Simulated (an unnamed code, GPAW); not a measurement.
**Sn2SO (model structure): what the settings do to the optical spectrum**

Aim: to see which settings the spectrum of Sn2SO (model structure) depends on. The structure is a model built here, which may or may not match a known phase. The cell is first relaxed with the unnamed code.

Main program and level: GPAW 26.7.0; DFT, PBE, plane-wave PAW (GPAW data sets), scalar-relativistic, RPA, optical limit.

**1. The starting structure**

The cell holds 4 atoms: 2 Sn, 1 S and 1 O. Its edges and angles: a = 4.022 Å, b = 3.700 Å, c = 29.230 Å, α = 90.0°, β = 90.0°, γ = 90.0°. The S of the upper face replaced by O in a single layer of SnS. Vacuum lies along c. The height across the vacuum is the one that the program set for its solve, not the one typed.

Structure file:

```cif
data_structure
_symmetry_space_group_name_H-M 'P 1'
_symmetry_Int_Tables_number 1
_cell_length_a 4.0223
_cell_length_b 3.7002
_cell_length_c 29.2300
_cell_angle_alpha 90.000
_cell_angle_beta 90.000
_cell_angle_gamma 90.000
_cell_volume 435.04
loop_
_atom_site_label
_atom_site_type_symbol
_atom_site_fract_x
_atom_site_fract_y
_atom_site_fract_z
_atom_site_occupancy
Sn1 Sn 0.00000 0.00000 0.37017 1
Sn2 Sn 0.50000 0.50000 0.27729 1
S3 S 0.09910 0.00000 0.28789 1
O4 O 0.59910 0.50000 0.35958 1
```

**2. Relaxation**

The structure was built or cut out here, so it is relaxed before any spectrum is computed.

This step: DFT, PBE, plane-wave PAW, default files, scalar-relativistic, relaxation (unnamed code).

Input file input.yaml:

```yaml
crystal:
  lattice:
    - [4.02227172, 0.0, 0.0]
    - [0.0, 3.70023012, 0.0]
    - [0.0, 0.0, 18.92544]
  atoms:
    - { symbol: Sn, position: [0.0, 0.0, 0.57172949] }
    - { symbol: Sn, position: [0.5, 0.5, 0.42827051] }
    - { symbol: S, position: [0.0991, 0.0, 0.44463758] }
    - { symbol: O, position: [0.5991, 0.5, 0.55536242] }
  periodic: [true, true, false]
kpoints:
  mp_grid: { grid: [6, 6, 1] }
scf:
  occupations: { method: fermi_dirac, width: 0.05 }
hamiltonian:
  xc: pbe
output:
  forces: true
  stress: true
relax:
  f_tol: 0.02
  max_steps: 50
  cell: {}
```

On the command line:

```sh
$ dft run input.yaml --threads 1 --pin off --max-ram 4096MiB --backend cpu --events-out ev --progress --plain --runs-dir out
```

Numbers of over 12 decimals in the logs are rounded to 6 here.

Output:

```text
[...]
F+E_penalty+E_count = -13518.36013294 eV   max|allowed force component| = 8.239e-3 eV/Å   (the final SCF, on the basis selected at the relaxed cell)
  cell:  # Å, volume = 506.3892 Å³
    - [4.758831, 0.0, 0]
    - [0.0, 3.640446, 0.0]
    - [0, 0.0, 29.230049]
  atoms:
    - { symbol: Sn, position: [-0.118678, 0.0, 0.372820] }
    - { symbol: Sn, position: [0.516499, 0.500000, 0.279132] }
    - { symbol: S, position: [0.135969, 0.0, 0.294036] }
    - { symbol: O, position: [0.664410, 0.500000, 0.348944] }
[key lines of the parts left out:]
SCF converged after 7 iterations
Free energy (F): -13518.360133 eV
Fermi energy:    -4.231768 eV
P = ½ c Tr σ = 0.0021 N/m
```

Wall time 5.2 min (1 thread of Arm Neoverse V1, shared host); peak memory 0.58 GiB.

With the open boundary the program solves in a cell lengthened to 29.2 Å along the normal; volumes below are of that cell.

Step by step:

```csv
step,energy less that of the first step (eV),largest force component (eV/Å),volume (Å³)
1,0.0000,1.7051,435.04
2,-0.6028,1.0240,437.77
3,-0.8311,0.3417,442.15
4,-0.9240,0.2816,458.89
5,-0.9332,0.2015,464.25
6,-0.9453,0.0751,470.78
7,-0.9488,0.0792,475.28
8,-0.9540,0.0363,481.86
9,-0.9558,0.0301,482.67
10,-0.9564,0.0152,481.42
11,-0.9567,0.0097,480.45
12*,-0.9838,0.0081,480.45
13,-0.9885,0.0196,487.88
14,-0.9897,0.0587,498.93
15,-0.9807,0.2006,503.85
16,-0.9898,0.0147,500.08
17*,-0.9971,0.0149,500.08
18,-0.9971,0.0080,502.61
19,-0.9967,0.0082,506.39
20*,-0.9983,0.0082,506.39
```

Relaxation steps marked * repeat the geometry before them on a plane-wave basis chosen anew for their cell, so energy and pressure can jump there. Relaxation step 15 was tried and not accepted.

The run keeps the 2 symmetry operations that it works with, so distortions that break them were not tested.

```csv
cell as run,before,after,change
a (Å),4.022,4.759,+18.3 %
b (Å),3.700,3.640,-1.6 %
```

The atoms that moved most (Å, along periodic axes as changes of fractional coordinates times the final cell, across vacuum about the mean position):

```csv
atom,dx,dy,dz,length
Sn1,-0.565,0.000,0.077,0.570
O4,0.311,0.000,-0.311,0.440
S3,0.175,0.000,0.180,0.251
Sn2,0.079,0.000,0.054,0.095
```

Final coordinates:

```xyz
4
Lattice="4.7588 0.0000 0.0000 0.0000 3.6404 0.0000 0.0000 0.0000 29.2300" Properties=species:S:1:pos:R:3
Sn   -0.5648    0.0000   10.8975
Sn    2.4579    1.8202    8.1590
S     0.6471    0.0000    8.5947
O     3.1618    1.8202   10.1996
```

The relaxation ends with a largest force component of 0.0082 eV/Å.

**3. Ground state**

First the ground state: is it a metal or has it a gap?

This step: DFT, PBE, plane-wave PAW (GPAW data sets), scalar-relativistic, ground state (GPAW 26.7.0).

The cell differs from the one that the last finished run ended in (c 29.230 → 18.925 Å).

Input file gs.py:

```python
from ase import Atoms
from ase.dft.bandgap import bandgap
from gpaw import GPAW, PW, FermiDirac

atoms = Atoms(['Sn', 'Sn', 'S', 'O'],
              cell=[[4.75883142, 0.00000000, 0.00000000],
                    [0.00000000, 3.64044606, 0.00000000],
                    [0.00000000, 0.00000000, 18.92544000]],
              scaled_positions=[[0.88132196, 0.00000000, 0.57234998],
                                [0.51649877, 0.50000000, 0.42765002],
                                [0.13596949, 0.00000000, 0.45066931],
                                [0.66440977, 0.50000000, 0.53547356]],
              pbc=[True, True, False])
atoms.calc = GPAW(mode=PW(450), xc='PBE', kpts={'size': (5, 6, 1), 'gamma': True},
                  occupations=FermiDirac(0.05), maxiter=150, txt='gs.txt')
print('energy (eV)', atoms.get_potential_energy())
print('Fermi level (eV)', atoms.calc.get_fermi_level())
print('valence electrons', atoms.calc.get_number_of_electrons())
print('gap (eV)', bandgap(atoms.calc, output=None)[0])
print('direct gap (eV)', bandgap(atoms.calc, direct=True, output=None)[0])
atoms.calc.write('gs.gpw')
```

On the command line:

```sh
$ OMP_NUM_THREADS=1 python gs.py
```

Output:

```text
__  _  _
 | _ |_)|_||  |
 |__||  | ||/\| - 26.7.0

Versions:
  Python: 3.12.14
  ASE:    3.29.0
  Numpy:  2.5.5
  Scipy:  1.18.1
  Libxc:  7.0.0

Input parameters:
  mode=PW(ecut=450.000000),
  kpts=MonkhorstPack(size=(5, 6, 1), gamma=True),
  maxiter=150,
  occupations=Occupations(name='fermi-dirac', width=0.05, fixmagmom=False),
  xc=XC(name='PBE')

Diagonalizing LCAO Hamiltonian
Converting LCAO to pw mode
[...]
|         24 |         2.696 |     0.000 |
|         25 |         2.908 |     0.000 |

Gap: 1.791 eV
Transition (v -> c):
  (s=0, k=0, n=19, [0.00, 0.00, 0.00]) -> (s=0, k=3, n=20, [0.00, 0.50, 0.00])
Direct/indirect transitions are different
Direct gap: 1.915 eV
Transition at: (s=0, k=3, n=19, [0.00, 0.50, 0.00])
vacuum-level: 2.679  # V

--- standard output ---
energy (eV) -19.365342
Fermi level (eV) -1.574962
valence electrons 40.0
gap (eV) 1.790526
direct gap (eV) 1.914686
[key lines of the parts left out:]
Converged in 11 steps
Free energy:     -19.365342
dipole moment: (2.927197, -23.974439, 0.048251)  # |e|*Ang
```

Read-outs, printed or worked out from the files:

| Item | Value |
| --- | --- |
| energy | -19.37 eV |
| Fermi energy | -1.575 eV |
| gap on the k-mesh | 1.791 eV |
| direct gap on the mesh | 1.915 eV |
| electrons | 40 |

There is a gap, 1.79 eV on this mesh (points off the mesh can give less), so no carriers' term is needed.

**4. Bands for the response**

The response needs many more empty bands than the density does.

This step: DFT, PBE, plane-wave PAW (GPAW data sets), scalar-relativistic, bands at fixed density (GPAW 26.7.0).

Input file nscf.py:

```python
from ase.dft.bandgap import bandgap
from gpaw import GPAW, FermiDirac

calc = GPAW('gs.gpw').fixed_density(kpts={'size': (12, 15, 1), 'gamma': True}, nbands=46, convergence={'bands': 40},
                                    occupations=FermiDirac(0.001), txt='nscf.txt')
print('gap (eV)', bandgap(calc, output=None)[0])
print('direct gap (eV)', bandgap(calc, direct=True, output=None)[0])
calc.write('full.gpw', mode='all')
```

On the command line:

```sh
$ OMP_NUM_THREADS=1 python nscf.py
```

Output:

```text
Diagonalizing LCAO Hamiltonian
Converting LCAO to pw mode
convergence criteria:
- Maximum integral of absolute [eigenst]ate change: 4e-08 eV^2 / valence electron
maximum number of iterations: 150

SCF iterations
|iter     |      energy | eigst |  dens |
|iter:   1||             | +2.88 |       |
|iter:   2||             | +1.51 |       |
|iter:   3||             | +0.88 |       |
[...]
|iter:  13||             | -6.56 |       |
|iter:  14||             | -7.15 |       |
|iter:  15||             | -7.56c|       |
SCF steps: 15
  __  _  _
 | _ |_)|_||  |
 |__||  | ||/\| - 26.7.0

Versions:
  Python: 3.12.14
  ASE:    3.29.0
  Numpy:  2.5.5
  Scipy:  1.18.1
  Libxc:  7.0.0

Input parameters:
  mode=PW(ecut=450.000000),
  convergence={'bands': 40},
  gpts=array([24, 18, 96]),
  kpts=MonkhorstPack(size=(12, 15, 1), gamma=True),
  maxiter=150,
  nbands=46,
  occupations=Occupations(name='fermi-dirac', width=0.001, fixmagmom=False),
  parallel={},
  xc=XC(name='PBE')

--- standard output ---
gap (eV) 1.804277
direct gap (eV) 1.931553
```

Numbers from this step:

- gap on the k-mesh: 1.804 eV
- direct gap on the mesh: 1.932 eV

**5. Dielectric function, RPA**

Transitions between filled and empty bands, summed over the zone, give the optical response, so mesh, band count and broadening shape it.

The induced potential is part of this response.

This step: DFT, PBE, plane-wave PAW (GPAW data sets), scalar-relativistic, RPA, optical limit (GPAW 26.7.0).

Input file df.py:

```python
from gpaw.response.df import DielectricFunction

df = DielectricFunction('full.gpw', frequencies={'type': 'nonlinear', 'domega0': 0.03, 'omega2': 8},
                        ecut=50,
                        eta=0.15,
                        nbands=40,
                        truncation='2D',
                        txt='df.txt')
for direction in ['x', 'y', 'z']:
    df.get_polarizability(xc='RPA', direction=direction, filename=f'df_{direction}.csv')
```

On the command line:

```sh
$ OMP_NUM_THREADS=1 python df.py
```

Output:

```text
Using integrator: PointIntegrator
NonLinearFrequencyDescriptor(from 0.000 to 32.540 eV, 405 points)
Nonperiodic BCs:  [False False  True]
Using integrator: PointIntegrator
NonLinearFrequencyDescriptor(from 0.000 to 32.540 eV, 405 points)
Nonperiodic BCs:  [False False  True]

Calculating chi0 body with:
    Ground state adapter containing:
    Number of spins: 1
    Number of kpoints: 180
    Number of irreducible kpoints: 56
    Number of completely occupied states: 20
    Number of partially occupied states: 20

    Linear response parametrization:
    q_c: [0.0, 0.0, 0.0]
[...]
Calculating chi0 optical extensions with:
    Ground state adapter containing:
    Number of spins: 1
    Number of kpoints: 180
    Number of irreducible kpoints: 56
    Number of completely occupied states: 20
    Number of partially occupied states: 20

    Linear response parametrization:
    Number of frequency points: 405
    Planewave cutoff: 50.0
    Number of bands: 40
    Number of planewaves: 257
    Broadening (eta): 0.15
Integrating chi0 head and wings.

Symmetries of q_c:
    Direct symmetries (Uq -> q): 2
    Indirect symmetries (TUq -> q): 2
In total 4 allowed symmetries.

56 groups of equivalent kpoints. 68.888889% reduction.

Integral kind: spectral function wings
```

This step gave:

```
static polarisability along x : 2.527 Å
strongest absorbance peak     : 5.274 eV
peak absorbance               : 10.10 %
```

Values under the direct gap are tails of Lorentzian lines. Table of absorbance of the free sheet by photon energy; read off at these points:

```csv
photon energy (eV),E ∥ x (%),E ∥ y (%)
0.00,0,0
0.20,0.00132,0.00153
0.40,0.00540,0.00627
0.60,0.0127,0.0149
0.80,0.0241,0.0285
1.00,0.0414,0.0497
1.20,0.0676,0.0836
1.40,0.109,0.143
1.60,0.183,0.266
1.80,0.341,0.629
2.00,0.824,1.49
2.20,1.83,2.07
2.40,2.30,2.10
2.60,2.96,2.73
2.80,3.77,3.51
3.00,4.62,4.84
3.20,4.94,6.44
3.40,6.73,6.50
3.60,8.13,6.65
3.76,8.67,7.82
3.80,8.67,7.99
4.00,7.71,7.66
4.20,8.24,9.27
4.33,9.35,9.31
4.40,9.22,9.11
4.60,8.61,8.36
4.80,8.43,8.81
5.00,8.56,10.7
5.20,9.85,11.3
5.27,10.1,11.7
5.40,9.49,13.2
5.52,8.58,14.1
5.60,8.06,13.9
5.80,6.70,11.7
6.00,6.43,10.9
6.20,6.87,10.1
6.40,6.61,8.72
6.60,6.31,8.78
6.80,6.41,8.51
7.00,6.74,7.39
```

The absorbance of the free sheet (E ∥ x) has its highest peak at 5.27 eV. 

**6. Fewer bands**

The geometry of step 5 again, with the band count changed.

How many empty bands does the window need?

Changes to df.py since step 5:

```diff
@@ -5,6 +5,6 @@
                         eta=0.15,
-                        nbands=40,
+                        nbands=26,
                         truncation='2D',
                         txt='df.txt')
-for direction in ['x', 'y', 'z']:
+for direction in ['x']:
     df.get_polarizability(xc='RPA', direction=direction, filename=f'df_{direction}.csv')
```

On the command line:

```sh
$ OMP_NUM_THREADS=1 python df.py
```

Output:

```text
Using integrator: PointIntegrator
NonLinearFrequencyDescriptor(from 0.000 to 27.118 eV, 377 points)
Nonperiodic BCs:  [False False  True]
Using integrator: PointIntegrator
NonLinearFrequencyDescriptor(from 0.000 to 27.118 eV, 377 points)
Nonperiodic BCs:  [False False  True]

Calculating chi0 body with:
    Ground state adapter containing:
    Number of spins: 1
    Number of kpoints: 180
    Number of irreducible kpoints: 56
    Number of completely occupied states: 20
    Number of partially occupied states: 20

    Linear response parametrization:
    q_c: [0.0, 0.0, 0.0]
[...]
Calculating chi0 optical extensions with:
    Ground state adapter containing:
    Number of spins: 1
    Number of kpoints: 180
    Number of irreducible kpoints: 56
    Number of completely occupied states: 20
    Number of partially occupied states: 20

    Linear response parametrization:
    Number of frequency points: 377
    Planewave cutoff: 50.0
    Number of bands: 26
    Number of planewaves: 257
    Broadening (eta): 0.15
Integrating chi0 head and wings.

Symmetries of q_c:
    Direct symmetries (Uq -> q): 2
    Indirect symmetries (TUq -> q): 2
In total 4 allowed symmetries.

56 groups of equivalent kpoints. 68.888889% reduction.

Integral kind: spectral function wings
```

This step gave:

| Quantity | Value |
| --- | --- |
| static polarisability along x | 2.341 Å |

The runs together. Table of absorbance of the free sheet by photon energy; read off at these points:

```csv
photon energy (eV),base run (%),fewer bands (%)
0.000,0,0
0.250,0.00207,0.00203
0.500,0.00861,0.00847
0.750,0.0208,0.0205
1.000,0.0414,0.0407
1.250,0.0761,0.0750
1.500,0.140,0.138
1.750,0.288,0.284
2.000,0.824,0.814
2.250,1.97,1.95
2.500,2.68,2.65
2.750,3.54,3.50
3.000,4.62,4.59
3.250,5.21,5.17
3.500,7.52,7.42
3.750,8.66,8.55
4.000,7.71,7.66
4.250,8.79,8.66
4.334,9.37,9.30
4.500,8.83,8.76
4.750,8.44,8.35
5.000,8.56,8.51
5.250,10.0,-
5.500,8.72,-
5.750,7.00,-
6.000,6.43,-
6.250,6.86,-
6.500,6.55,-
6.750,6.29,-
7.000,6.74,-
```

The static polarisability goes from 2.53 to 2.34 Å.

**7. Tetrahedron sum**

Another way to do the sum over the zone.

Changes to df.py since step 6:

```diff
@@ -5,4 +5,5 @@
                         eta=0.15,
-                        nbands=26,
+                        nbands=40,
                         truncation='2D',
+                        integrationmode='tetrahedron integration',
                         txt='df.txt')
```

On the command line:

```sh
$ OMP_NUM_THREADS=1 python df.py
```

Output:

```text
Using integrator: TetrahedronIntegrator

--- standard output ---
[traceback left out]
ValueError: The ground state k-point grid does not include all vertices of the IBZ. Please use optimal_monkhorst_pack_grid(..., contains_ibz_vertices=True) from gpaw.bztools to generate your k-point grid.
```

The run ended with an error.

The program's message: “ValueError: The ground state k-point grid does not include all vertices of the IBZ. Please use optimal_monkhorst_pack_grid(..., contains_ibz_vertices=True) from gpaw.bztools to generate your k-point g …”

**8. A changed input**

In this try the input is made faulty on purpose, to show what that does.

Input file df.py:

```python
from gpaw.response.df import DielectricFunction

df = DielectricFunction('full.gpw', frequencies={'type': 'nonlinear', 'domega0': 0.03, 'omega2': 8},
                        ecut=50,
                        eta=0.15,
                        nbands=40,
                        txt='df.txt')
for direction in ['z']:
    df.get_dielectric_function(xc='RPA', direction=direction, filename=f'df_{direction}.csv')
```

On the command line:

```sh
$ OMP_NUM_THREADS=1 python df.py
```

Output:

```text
Using integrator: PointIntegrator
NonLinearFrequencyDescriptor(from 0.000 to 32.540 eV, 405 points)
Nonperiodic BCs:  [False False  True]
Using integrator: PointIntegrator
NonLinearFrequencyDescriptor(from 0.000 to 32.540 eV, 405 points)
Nonperiodic BCs:  [False False  True]

Calculating chi0 body with:
    Ground state adapter containing:
    Number of spins: 1
    Number of kpoints: 180
    Number of irreducible kpoints: 56
    Number of completely occupied states: 20
    Number of partially occupied states: 20

    Linear response parametrization:
    q_c: [0.0, 0.0, 0.0]
    Number of frequency points: 405
    Planewave cutoff: 50.0
    Number of bands: 40
    Number of planewaves: 257
    Broadening (eta): 0.15

Integrating chi0 body.

Symmetries of q_c:
    Direct symmetries (Uq -> q): 2
    Indirect symmetries (TUq -> q): 2
In total 4 allowed symmetries.

56 groups of equivalent kpoints. 68.888889% reduction.

Integral kind: spectral function

Calculating chi0 optical extensions with:
    Ground state adapter containing:
    Number of spins: 1
    Number of kpoints: 180
    Number of irreducible kpoints: 56
    Number of completely occupied states: 20
    Number of partially occupied states: 20

    Linear response parametrization:
    Number of frequency points: 405
    Planewave cutoff: 50.0
    Number of bands: 40
    Number of planewaves: 257
    Broadening (eta): 0.15
Integrating chi0 head and wings.

Symmetries of q_c:
    Direct symmetries (Uq -> q): 2
    Indirect symmetries (TUq -> q): 2
In total 4 allowed symmetries.

56 groups of equivalent kpoints. 68.888889% reduction.

Integral kind: spectral function wings
```

The run finished. A setting was moved off its sound value on purpose, so it serves as a test and not as the result.

The fault put into the input: no Coulomb truncation for a sheet.

The base run's input doesn't have this fault.

(Continued in part 2 of 2.)

[Machine, clock and banner lines and Python warnings are left out of the logs.]

[Logs are printed without paths, hosts, clocks, repeated set-up lines and the standing remarks that a program may print on its own settings, such as how far it seeks lower states.]

[Hosts, paths, dates, database ids (printed as entryN), source tags and the programs' standing remarks are cut or masked in the printed files.]
